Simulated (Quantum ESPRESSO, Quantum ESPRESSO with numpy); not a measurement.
Entries from a set of simulations; values are calculated unless marked as measured.

```cif
data_case
_symmetry_space_group_name_H-M 'Fm-3m'
_symmetry_Int_Tables_number 225
_cell_length_a 5.9120
_cell_length_b 5.9120
_cell_length_c 5.9120
_cell_angle_alpha 90.000
_cell_angle_beta 90.000
_cell_angle_gamma 90.000
_cell_volume 206.63
loop_
_atom_site_label
_atom_site_type_symbol
_atom_site_symmetry_multiplicity
_atom_site_Wyckoff_symbol
_atom_site_fract_x
_atom_site_fract_y
_atom_site_fract_z
_atom_site_occupancy
Ca1 Ca 4 a 0.00000 0.00000 0.00000 1
Se1 Se 4 b 0.50000 0.00000 0.00000 1
_calc_subject 'What limits the mobility in CaSe'
_calc_method 'DFT PBE, scalar-relativistic, plane waves, PseudoDojo norm-conserving pseudopotentials, table sr-pbe-0.4.1-standard'
_calc_program 'Quantum ESPRESSO 7.5 and Quantum ESPRESSO with numpy post-processing'
_calc_settings_of_one_run 'cutoff 86 Ry, 8×8×8 k-mesh, fixed occupations, acoustic sum rule “simple”, q direction (1, 0, 0)'
_calc_notes 'The database entry behind the starting cell differs from later determinations by our own check (0.1 to 0.3 % short, probably kX units). Two models stand side by side: the polaron model dresses the carrier and counts polar modes alone, while the relaxation-time model keeps the bare mass and adds acoustic and impurity scattering, so their mobilities need not agree. Hellwarth’s formula also reads low where kT is well under the phonon energy, by about 3kT/2ħω. These are closed-form models on parabolic, isotropic bands, good for trends. They leave out intervalley, optical deformation and piezoelectric scattering, so where polar coupling is weak the mobilities can be several times too high, for holes up to ten times. Semilocal functionals usually give gaps that are too small, and light masses that are too light along with them. Spin–orbit coupling is left out, which can shift and split bands of the heavier elements.'
_calc_electron_polaron 'α = 1.33, binding 43.8 meV, Hellwarth mobility (polar modes) 55.4 cm²/Vs at 300 K'
_calc_hole_polaron 'α = 1.57, binding 51.6 meV, Hellwarth mobility (polar modes) 23.7 cm²/Vs at 300 K'
_calc_electron_mobility_model_300_k_1e17_cm_minus3 '80.4 cm²/Vs'
_calc_hole_mobility_model_300_k_1e17_cm_minus3 '35.1 cm²/Vs'
_calc_electron_hydrogenic_level '36.4 meV, effective-mass donor or acceptor, conductivity mass and static constant'
_calc_electron_bohr_radius '16.4 Å'
_calc_hole_hydrogenic_level '68.9 meV, effective-mass donor or acceptor, conductivity mass and static constant'
_calc_hole_bohr_radius '8.67 Å'
_calc_froehlich_estimate_of_the_gap_shift '-93.1 meV, zero-point, weak-coupling estimate'
_calc_wannier_exciton_binding '107, 23.8 meV, with eps_inf and with eps_static'
```

Wall times in the study that this comes from, which may hold more runs than are used here (CaSe, 2 atoms), on shared hosts:

| program | run | level | k-mesh | cutoff | dense mesh | hardware | runs | wall time |
| --- | --- | --- | --- | --- | --- | --- | --- | --- |
| Quantum ESPRESSO's pw.x | SCF | PBE | 6×6×6 to 8×8×8 | 40 Ry to 86 Ry | – | 8 MPI ranks of Arm Neoverse N1 | 12 | 4.2 to 14 s each |
| Quantum ESPRESSO's pw.x | states at fixed density | PBE | 16×16×16 to 20×20×20 | 40 Ry to 86 Ry | 16×16×16 to 20×20×20 | 8 MPI ranks of Arm Neoverse N1 | 5 | 11 to 72 s each |
| Quantum ESPRESSO's pw.x | bands at fixed density | PBE | – | 40 Ry to 86 Ry | – | 8 MPI ranks of Arm Neoverse N1 | 11 | 2.5 to 31 s each |
| Quantum ESPRESSO's ph.x | phonons by linear response | PBE | 8×8×8 | 86 Ry | – | 8 MPI ranks of Arm Neoverse N1 | 1 | 4.3 min |
| Quantum ESPRESSO's dynmat.x | zone-centre modes, IR and Raman | PBE | 8×8×8 | 86 Ry | – | 1 thread of Arm Neoverse N1 | 2 | 0.48 to 0.49 s each |
| Quantum ESPRESSO's pw.x | SCF | LDA | 6×6×6 to 8×8×8 | 86 Ry | – | 8 MPI ranks of Arm Neoverse N1 | 7 | 6.4 to 13 s each |
| Quantum ESPRESSO's pw.x | states at fixed density | LDA | 16×16×16 | 86 Ry | 16×16×16 | 8 MPI ranks of Arm Neoverse N1 | 1 | 43 s |
| Quantum ESPRESSO's pw.x | bands at fixed density | LDA | – | 86 Ry | – | 8 MPI ranks of Arm Neoverse N1 | 7 | 2.5 to 32 s each |
| Quantum ESPRESSO's pw.x | SCF | PBEsol | 6×6×6 to 8×8×8 | 86 Ry | – | 8 MPI ranks of Arm Neoverse N1 | 7 | 6.9 to 13 s each |
| Quantum ESPRESSO's pw.x | states at fixed density | PBEsol | 16×16×16 | 86 Ry | 16×16×16 | 8 MPI ranks of Arm Neoverse N1 | 1 | 42 s |
| Quantum ESPRESSO's pw.x | bands at fixed density | PBEsol | – | 86 Ry | – | 8 MPI ranks of Arm Neoverse N1 | 7 | 2.5 to 30 s each |
| Quantum ESPRESSO's pw.x | SCF | PBE, spin-orbit | 8×8×8 | 86 Ry | – | 8 MPI ranks of Arm Neoverse N1 | 1 | 45 s |
| Quantum ESPRESSO's pw.x | states at fixed density | PBE, spin-orbit | 14×14×14 | 86 Ry | 14×14×14 | 8 MPI ranks of Arm Neoverse N1 | 1 | 2.3 min |
| Quantum ESPRESSO's pw.x | bands at fixed density | PBE, spin-orbit | – | 86 Ry | – | 8 MPI ranks of Arm Neoverse N1 | 1 | 2.9 min |
| Quantum ESPRESSO's pw.x | cell relaxation | PBE | 8×8×8 | 86 Ry | – | 8 MPI ranks of Arm Neoverse N1 | 1 | 64 s |
| Quantum ESPRESSO's pw.x | SCF (altered settings) | PBE | 8×8×8 | 22 Ry | – | 8 MPI ranks of Arm Neoverse N1 | 1 | 2.1 s |
| Quantum ESPRESSO's pw.x | states at fixed density (altered settings) | PBE | 16×16×16 | 22 Ry | 16×16×16 | 8 MPI ranks of Arm Neoverse N1 | 1 | 4.8 s |
| Quantum ESPRESSO's pw.x | bands at fixed density (altered settings) | PBE | – | 22 Ry | – | 8 MPI ranks of Arm Neoverse N1 | 1 | 4.1 s |

Each time is that of one step. Some steps read the files of earlier runs, which need not all be listed here.

[Launcher and loader lines and one remark on files are left out of these logs.]

[Logs are printed without paths, hosts, clocks, repeated set-up lines and the standing remarks that a program may print on its own settings, such as how far it seeks lower states.]

[Hosts, paths, dates, database ids (printed as entryN), source tags and the programs' standing remarks are cut or masked in the printed files.]
